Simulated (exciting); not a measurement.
**Electron–core-hole interaction in the Cl K spectrum of KClO3**

Wanted: the near-edge spectrum and the bound core excitons at the Cl K edge of KClO3.

Method: X-ray absorption, core-level Bethe-Salpeter equation, exchange and statically screened direct term, Tamm-Dancoff, all-electron LAPW+lo PBEsol, in exciting sodium.

## Step 1: The starting structure

It takes space group R3m (No. 160, trigonal). The conventional cell has a = 5.824 Å, b = 5.824 Å, c = 9.105 Å, α = 90.00°, β = 90.00°, γ = 120.00°. Nearest to K lie 9 O at 2.92 to 3.06 Å. Nearest to Cl lie 3 O at 1.51 Å. Nearest to O lie 1 Cl at 1.51 Å and 3 K at 2.92 to 3.06 Å. Farther neighbours and most contacts between anions are not listed.

As a file:

```cif
data_structure
_symmetry_space_group_name_H-M 'P 1'
_symmetry_Int_Tables_number 1
_cell_length_a 4.5296
_cell_length_b 4.5296
_cell_length_c 4.5296
_cell_angle_alpha 80.015
_cell_angle_beta 80.015
_cell_angle_gamma 80.015
_cell_volume 89.15
loop_
_atom_site_label
_atom_site_type_symbol
_atom_site_fract_x
_atom_site_fract_y
_atom_site_fract_z
_atom_site_occupancy
K1 K 0.98146 0.98146 0.98146 1
Cl2 Cl 0.48914 0.48914 0.48914 1
O3 O 0.41275 0.41275 0.82886 1
O4 O 0.41275 0.82886 0.41275 1
O5 O 0.82886 0.41275 0.41275 1
```

Differences between curves are given as r.m.s. difference over r.m.s. height.

## Step 2: The self-consistent potential

The species files are the program's own, with muffin-tin radii set in the input.

Input file input.xml:

```
<input>
  <title>KClO3</title>
  <structure speciespath="." autormt="false" epslat="1.0e-5">
    <crystal>
      <basevect>5.5028979691 3.1770996238 5.7351362421</basevect>
      <basevect>-5.5028979691 3.1770996238 5.7351362421</basevect>
      <basevect>0.0000000000 -6.3541992476 5.7351362421</basevect>
    </crystal>
    <species speciesfile="K.xml" rmt="2.100">
      <atom coord="0.9814630000 0.9814630000 0.9814630000"/>
    </species>
    <species speciesfile="Cl.xml" rmt="1.384">
      <atom coord="0.4891360000 0.4891360000 0.4891360000"/>
    </species>
    <species speciesfile="O.xml" rmt="1.384">
      <atom coord="0.4127520000 0.4127520000 0.8288610000"/>
      <atom coord="0.4127520000 0.8288610000 0.4127520000"/>
      <atom coord="0.8288610000 0.4127520000 0.4127520000"/>
    </species>
  </structure>
  <groundstate do="fromscratch" xctype="GGA_PBE_SOL" ngridk="3 3 3" rgkmax="7" gmaxvr="14" nempty="8" swidth="0.001" maxscl="100" epsengy="1e-5"/>
</input>
```

Started as:

```bash
> OMP_NUM_THREADS=1 mpirun -n 2 exciting
```

Numbers of over 12 decimals in the logs are rounded to 6 here.

What it wrote:

```text
EXCITING SODIUM started
********************************************************************************
* Ground-state run starting from atomic densities                              *
********************************************************************************
+ Starting initialization                                                      +
[... lattice and species ...]
 Spin treatment                             :    spin-unpolarised
 Number of Bravais lattice symmetries       :      12
[...]
valence-band maximum at    9      0.6667  0.6667  0.3333
     conduction-band minimum at    8      0.6667  0.3333  0.3333
+ Self-consistent loop stopped                                                 +
 STATE.OUT is written
********************************************************************************
* Groundstate module stopped                                                   *
********************************************************************************
 Total time spent (seconds)                 :       268.51
| EXCITING SODIUM stopped                                                      =
[key lines of the parts left out:]
Total energy                               :     -1287.10596361
Fermi energy                               :         0.12870323
```

The job ended after 4.5 min (2 MPI ranks of Arm Neoverse V1, shared host).

The mesh shows a gap of 5.58 eV. Core levels (Dirac, from the valence top):

```
atom  level  energy (eV)
   K  1s1/2      -3508.9
   K  2s1/2       -344.9
   K  2p1/2       -273.9
   K  2p3/2       -271.0
  Cl  1s1/2      -2745.1
  Cl  2s1/2       -249.8
  Cl  2p1/2       -190.3
  Cl  2p3/2       -188.6
   O  1s1/2       -503.0
```

## Step 3: A richer basis for the empty states

Each species file gets more local orbitals, built from u and its energy derivative at 0.15 Ha and u at 0.9 Ha.

input.xml is that of step 2.

Input file SPECIES.xml, added lines:

```
<lo l="L">  <!-- L = 0, 1, 2 -->
  <wf matchingOrder="0" trialEnergy="0.1500" searchE="false"/>
  <wf matchingOrder="1" trialEnergy="0.1500" searchE="false"/>
  <wf matchingOrder="0" trialEnergy="0.9000" searchE="false"/>
</lo>
```

Started as:

```bash
> OMP_NUM_THREADS=1 mpirun -n 2 exciting
```

What it wrote:

```text
EXCITING SODIUM started
********************************************************************************
* Ground-state run starting from atomic densities                              *
********************************************************************************
+ Starting initialization                                                      +
[... lattice and species ...]
 Spin treatment                             :    spin-unpolarised
 Number of Bravais lattice symmetries       :      12
[...]
valence-band maximum at    9      0.6667  0.6667  0.3333
     conduction-band minimum at    8      0.6667  0.3333  0.3333
+ Self-consistent loop stopped                                                 +
 STATE.OUT is written
********************************************************************************
* Groundstate module stopped                                                   *
********************************************************************************
 Total time spent (seconds)                 :       291.35
| EXCITING SODIUM stopped                                                      =
[key lines of the parts left out:]
Total energy                               :     -1287.10851254
Fermi energy                               :         0.12929143
```

Wall time 4.9 min (2 MPI ranks).

Against the first ground state the total energy moves by -14 meV an atom and the gap by 0.00 eV.

## Step 4: Screening, kernels and BSE for Cl atom 2

The absorber has nearest neighbours 3 O at 1.51 Å (site symmetry 3m).

Edit input.xml of step 3 so:

```diff
@@ -20,3 +20,20 @@
   </structure>
-  <groundstate do="fromscratch" xctype="GGA_PBE_SOL" ngridk="3 3 3" rgkmax="7" gmaxvr="14" nempty="8" swidth="0.001" maxscl="100" epsengy="1e-5"/>
+  <groundstate do="skip" xctype="GGA_PBE_SOL" ngridk="3 3 3" rgkmax="7" gmaxvr="14" nempty="8" swidth="0.001" maxscl="100" epsengy="1e-5"/>
+  <xs xstype="BSE" ngridk="3 3 3" ngridq="3 3 3" vkloff="0.097 0.273 0.493" rgkmax="7" nempty="40" gqmax="3" lmaxapwwf="5" lmaxemat="2" broad="0.01654" tevout="true">
+    <energywindow intv="100.640 102.257" points="439"/>
+    <screening screentype="full" nempty="65"/>
+    <BSE xas="true" xasspecies="2" xasatom="1" xasedge="K" bsetype="singlet" nstlxas="1 36"/>
+    <qpointset>
+      <qpoint>0 0 0</qpoint>
+    </qpointset>
+    <plan>
+      <doonly task="xsgeneigvec"/>
+      <doonly task="writepmatxs"/>
+      <doonly task="scrgeneigvec"/>
+      <doonly task="scrwritepmat"/>
+      <doonly task="screen"/>
+      <doonly task="scrcoulint"/>
+      <doonly task="exccoulint"/>
+    </plan>
+  </xs>
 </input>
```

Input file input.xml for the last start (plan only):

```
  <plan>
    <doonly task="bse"/>
  </plan>
```

Started as:

```bash
> OMP_NUM_THREADS=1 mpirun -n 2 exciting
> OMP_NUM_THREADS=2 exciting
```

What it wrote:

```text
| EXCITING SODIUM started for task xsgeneigvec ( 301)                          =
One-shot GS runs for BSE calculations
One-shot GS runs for k+qmt/2 grids
Info(xsgeneigvec): Generating eigenvectors for Q-point      1
Info(xsgeneigvec): Generation of eigenvectors finished
| EXCITING SODIUM started for task writepmatxs ( 320)                          =
Info(writepmatxs): Momentum matrix elements finished
| EXCITING SODIUM started for task scrgeneigvec ( 401)                         =
One-shot GS runs for BSE calculations
One-shot GS runs for k+qmt/2 grids
[...]
Info(setup_bse_block): Setting up RR part of hamiltonian
Info(setup_bse_block): Singlet spin state
Info(bse): Diagonalizing RR Hamiltonian (TDA)
Info(bse): Invoking Lapack routine ZHEEVR
      1944 eigen solutions found in the interval:
         i1=       1 i2=    1944
Info(bse): Writing excition energies and oscillator strengths to text file.
Info(makespectrum_dist): Making spectrum using formula for coupling with time reversed AR basis.
Info(makespectrum_dist): Using formalism for vanishing momentum transfer.
Info(writederived): Writing quantities derived from the macroscopic dielectric function.
Info(bselauncher): Spectrum finished for iqmt=  1
Info(bselauncher): All done for BSE type singlet
```

Run time: 21 min. Hardware: 2 MPI ranks.

Wall time by task: xsgeneigvec 52 s, writepmatxs 7.9 s, scrgeneigvec 52 s, scrwritepmat 7.3 s, screen 3.3 min, scrcoulint 4.8 min, exccoulint 11 min, bse 7.4 s.

The Cl K spectrum of Cl atom 2 (energy from the Kohn–Sham onset, core level to the lowest empty state found on the meshes used, 2750.30 eV; the shifted mesh sets it, since it comes nearer the band minimum than the ground-state mesh; Im ε scaled to the maximum of the singlet run; cut below the end of the band set):

```
E (eV)  isotropic  ε ⊥ c  ε ∥ c
  -9.0       0.02   0.03   0.01
  -8.5       0.03   0.04   0.01
  -8.0       0.04   0.05   0.02
  -7.5       0.06   0.08   0.02
  -7.0       0.11   0.15   0.04
  -6.5       0.24   0.32   0.06
  -6.0       0.65   0.92   0.11
  -5.5       0.90   1.22   0.26
  -5.0       0.54   0.44   0.73
  -4.5       0.31   0.18   0.57
  -4.0       0.13   0.10   0.20
  -3.5       0.07   0.06   0.09
  -3.0       0.05   0.04   0.06
  -2.5       0.04   0.03   0.04
  -2.0       0.03   0.03   0.04
  -1.5       0.05   0.03   0.08
  -1.0       0.05   0.04   0.07
  -0.5       0.04   0.04   0.04
   0.0       0.04   0.05   0.03
   0.5       0.05   0.05   0.03
   1.0       0.04   0.05   0.04
   1.5       0.05   0.06   0.04
   2.0       0.07   0.09   0.03
   2.5       0.06   0.08   0.02
   3.0       0.06   0.07   0.03
   3.5       0.05   0.05   0.04
   4.0       0.04   0.05   0.04
   4.5       0.05   0.05   0.04
   5.0       0.06   0.07   0.05
   5.5       0.10   0.12   0.06
   6.0       0.14   0.17   0.09
   6.5       0.19   0.23   0.11
   7.0       0.19   0.22   0.13
   7.5       0.15   0.15   0.16
   8.0       0.11   0.11   0.12
   8.5       0.09   0.09   0.09
   9.0       0.09   0.10   0.06
   9.5       0.08   0.10   0.05
  10.0       0.07   0.08   0.04
  10.5       0.06   0.07   0.04
  11.0       0.06   0.07   0.04
  11.5       0.07   0.08   0.05
  12.0       0.06   0.07   0.04
  12.5       0.06   0.07   0.03
  13.0       0.06   0.07   0.03
  13.5       0.05   0.06   0.03
  14.0       0.04   0.05   0.03
  14.5       0.04   0.04   0.03
  15.0       0.03   0.04   0.03
  15.5       0.04   0.04   0.03
  16.0       0.03   0.03   0.04
  16.5       0.03   0.03   0.04
  17.0       0.03   0.02   0.04
  17.5       0.03   0.02   0.04
  18.0       0.03   0.02   0.04
  18.5       0.02   0.02   0.03
  19.0       0.02   0.02   0.03
```

Maxima (height): -5.6 eV (1.00) and 6.8 eV (0.20).

The Hamiltonian has 1944 rows. The lowest groups of eigenvalues and the brightest ones, on the scale above. Core spinors bring spin-forbidden partners, so dark means forbidden by spin or by symmetry, and the shifted mesh splits states that symmetry would keep together:

```
energy (eV)  states within 10 meV  relative strength
     -5.679                     4               1.00
     -4.822                     2               0.30
     -1.337                     2              0.021
     -1.113                     2             0.0023
     -1.057                     2             0.0023
     -1.034                     2             0.0010
      2.089                     4              0.014
      2.105                     2              0.014
      7.196                     2              0.022
      7.418                     2              0.017
```

## Step 5: Independent particles

Edit input.xml of step 4 so:

```diff
@@ -24,3 +24,3 @@
     <screening screentype="full" nempty="65"/>
-    <BSE xas="true" xasspecies="2" xasatom="1" xasedge="K" bsetype="singlet" nstlxas="1 36"/>
+    <BSE xas="true" xasspecies="2" xasatom="1" xasedge="K" bsetype="IP" nstlxas="1 36"/>
     <qpointset>
@@ -29,9 +29,3 @@
     <plan>
-      <doonly task="xsgeneigvec"/>
-      <doonly task="writepmatxs"/>
-      <doonly task="scrgeneigvec"/>
-      <doonly task="scrwritepmat"/>
-      <doonly task="screen"/>
-      <doonly task="scrcoulint"/>
-      <doonly task="exccoulint"/>
+      <doonly task="bse"/>
     </plan>
```

Started as:

```bash
> OMP_NUM_THREADS=2 exciting
```

What it wrote:

```text
| EXCITING SODIUM started for task bse ( 445)                                  =
Info(bselauncher): Init time:    0.860322
Info(bselauncher): Setting up and diagonalizing BSE Hamiltonian.
Info(bselauncher): Using momentum transfer vectors from list :   1 to  1
Info(bselauncher): Distributing qmt-points over   1 processes.
Info(bselauncher): BSE type: IP
Info(bselauncher): Momentum transfer list index: iqmt=  1
Info(bselauncher): Momentum transfer: vqmtl=   0.000   0.000   0.000
Info(bse): Inspecting occupations...
Info(setranges_modxs): Number of non-reduced k-points:       27
[...]
highest unoccupied state:  53
  Opening gap with a scissor of:      0.000/H      0.000/eV
Info(select_transitions): Number of participating transitions:    1944
Info(bse): Selecting transitions...
Info(bse):bsegap (eV):  2750.303419
Info(bse): IP requested, nothing much to do
Info(bse): Writing excition energies and oscillator strengths to text file.
Info(makespectrum_dist): Making spectrum using formula for coupling with time reversed AR basis.
Info(makespectrum_dist): Using formalism for vanishing momentum transfer.
Info(writederived): Writing quantities derived from the macroscopic dielectric function.
Info(bselauncher): Spectrum finished for iqmt=  1
Info(bselauncher): All done for BSE type IP
```

The job ended after 1.5 s (2 threads).

Maxima (height): 0.7 eV (0.51), 4.9 eV (0.09), 9.6 eV (0.14), 11.4 eV (0.14) and 13.0 eV (0.11). The spectrum differs from the singlet run by 113 % r.m.s. Moving the earlier curve by +6.4 eV leaves 39 %. The highest maximum lies at 0.7 eV (0.51), against -5.6 eV (1.00).

## Step 6: Exchange alone

Edit input.xml of step 5 so:

```diff
@@ -24,3 +24,3 @@
     <screening screentype="full" nempty="65"/>
-    <BSE xas="true" xasspecies="2" xasatom="1" xasedge="K" bsetype="IP" nstlxas="1 36"/>
+    <BSE xas="true" xasspecies="2" xasatom="1" xasedge="K" bsetype="RPA" nstlxas="1 36"/>
     <qpointset>
```

Started as:

```bash
> OMP_NUM_THREADS=2 exciting
```

What it wrote:

```text
| EXCITING SODIUM started for task bse ( 445)                                  =
Info(bselauncher): Init time:    0.854827
Info(bselauncher): Setting up and diagonalizing BSE Hamiltonian.
Info(bselauncher): Using momentum transfer vectors from list :   1 to  1
Info(bselauncher): Distributing qmt-points over   1 processes.
Info(bselauncher): BSE type: RPA
Info(bselauncher): Momentum transfer list index: iqmt=  1
Info(bselauncher): Momentum transfer: vqmtl=   0.000   0.000   0.000
Info(bse): Inspecting occupations...
Info(setranges_modxs): Number of non-reduced k-points:       27
[...]
Info(setup_bse_block): Setting up RR part of hamiltonian
Info(setup_bse_block): Using RPA approximation
Info(bse): Diagonalizing RR Hamiltonian (TDA)
Info(bse): Invoking Lapack routine ZHEEVR
      1944 eigen solutions found in the interval:
         i1=       1 i2=    1944
Info(bse): Writing excition energies and oscillator strengths to text file.
Info(makespectrum_dist): Making spectrum using formula for coupling with time reversed AR basis.
Info(makespectrum_dist): Using formalism for vanishing momentum transfer.
Info(writederived): Writing quantities derived from the macroscopic dielectric function.
Info(bselauncher): Spectrum finished for iqmt=  1
Info(bselauncher): All done for BSE type RPA
```

Run time: 9 s. Hardware: 2 threads.

Maxima (height): 0.7 eV (0.51), 4.9 eV (0.09), 9.6 eV (0.14), 11.4 eV (0.14) and 13.0 eV (0.11). The spectrum is that of the independent-particle run within 1 %.

## Step 7: From independent particles to the full kernel

```
  level  curve passes 0.15 (eV)  highest maximum (eV)  its height
     IP                    -0.3                   0.7        0.51
    RPA                    -0.3                   0.7        0.51
singlet                    -6.7                  -5.6        1.00
```

```
E (eV)    IP   RPA  singlet
  -9.0  0.00  0.00     0.02
  -8.0  0.00  0.00     0.04
  -7.0  0.00  0.00     0.11
  -6.0  0.00  0.00     0.65
  -5.0  0.01  0.01     0.54
  -4.0  0.01  0.01     0.13
  -3.0  0.01  0.01     0.05
  -2.0  0.02  0.02     0.03
  -1.0  0.06  0.06     0.05
   0.0  0.28  0.28     0.04
   1.0  0.49  0.49     0.04
   2.0  0.30  0.30     0.07
   3.0  0.09  0.09     0.06
   4.0  0.08  0.08     0.04
   5.0  0.09  0.09     0.06
   6.0  0.05  0.05     0.14
   7.0  0.05  0.05     0.19
   8.0  0.06  0.06     0.11
   9.0  0.10  0.10     0.09
  10.0  0.12  0.12     0.07
  11.0  0.14  0.14     0.06
  12.0  0.12  0.12     0.06
  13.0  0.11  0.11     0.06
  14.0  0.09  0.09     0.04
  15.0  0.08  0.08     0.03
  16.0  0.08  0.08     0.03
  17.0  0.09  0.09     0.03
  18.0  0.10  0.10     0.03
  19.0  0.11  0.11     0.02
```

## Step 8: Summary of results

```yaml
absorber_and_edge: Cl K, atom 2
surroundings: nearest neighbours 3 O at 1.51 Å (site symmetry 3m)
first_bright_state: -5.68 eV from the Kohn–Sham onset, on this mesh
highest_maximum: -5.6 eV
cost_of_the_bse_run: 21 min on 2 MPI ranks of Arm Neoverse V1, shared host; the last task ran on as many threads
```

Is a core exciton bound? Yes on this mesh: the first bright state (over 5 % of the brightest) lies at -5.68 eV from the Kohn–Sham onset. Exchange alone changes the independent-particle spectrum by 0.3 % r.m.s. Binding energies aren't converged on 27 k points, and fine structure above the first lines is partly noise of the mesh. Exchange and the short-range direct term aren't converged in the kernel cutoff. The zero comes from the shifted mesh, which comes near the band minimum without meeting it. The Kohn–Sham onset, 2750 eV, is no photon energy: the scale needs a rigid shift. No quasiparticle correction widens the gap or stretches the bands. Vibrations and energy-dependent lifetimes are left out. The structure is a Materials Project entry, computed there, and may be a hypothetical form.

[Banner, clock and machine lines of the logs are left out without a mark of their own.]

[Logs are printed without paths, hosts, clocks, repeated set-up lines and the standing remarks that a program may print on its own settings, such as how far it seeks lower states.]

[Hosts, paths, dates, database ids (printed as entryN), source tags and the programs' standing remarks are cut or masked in the printed files.]
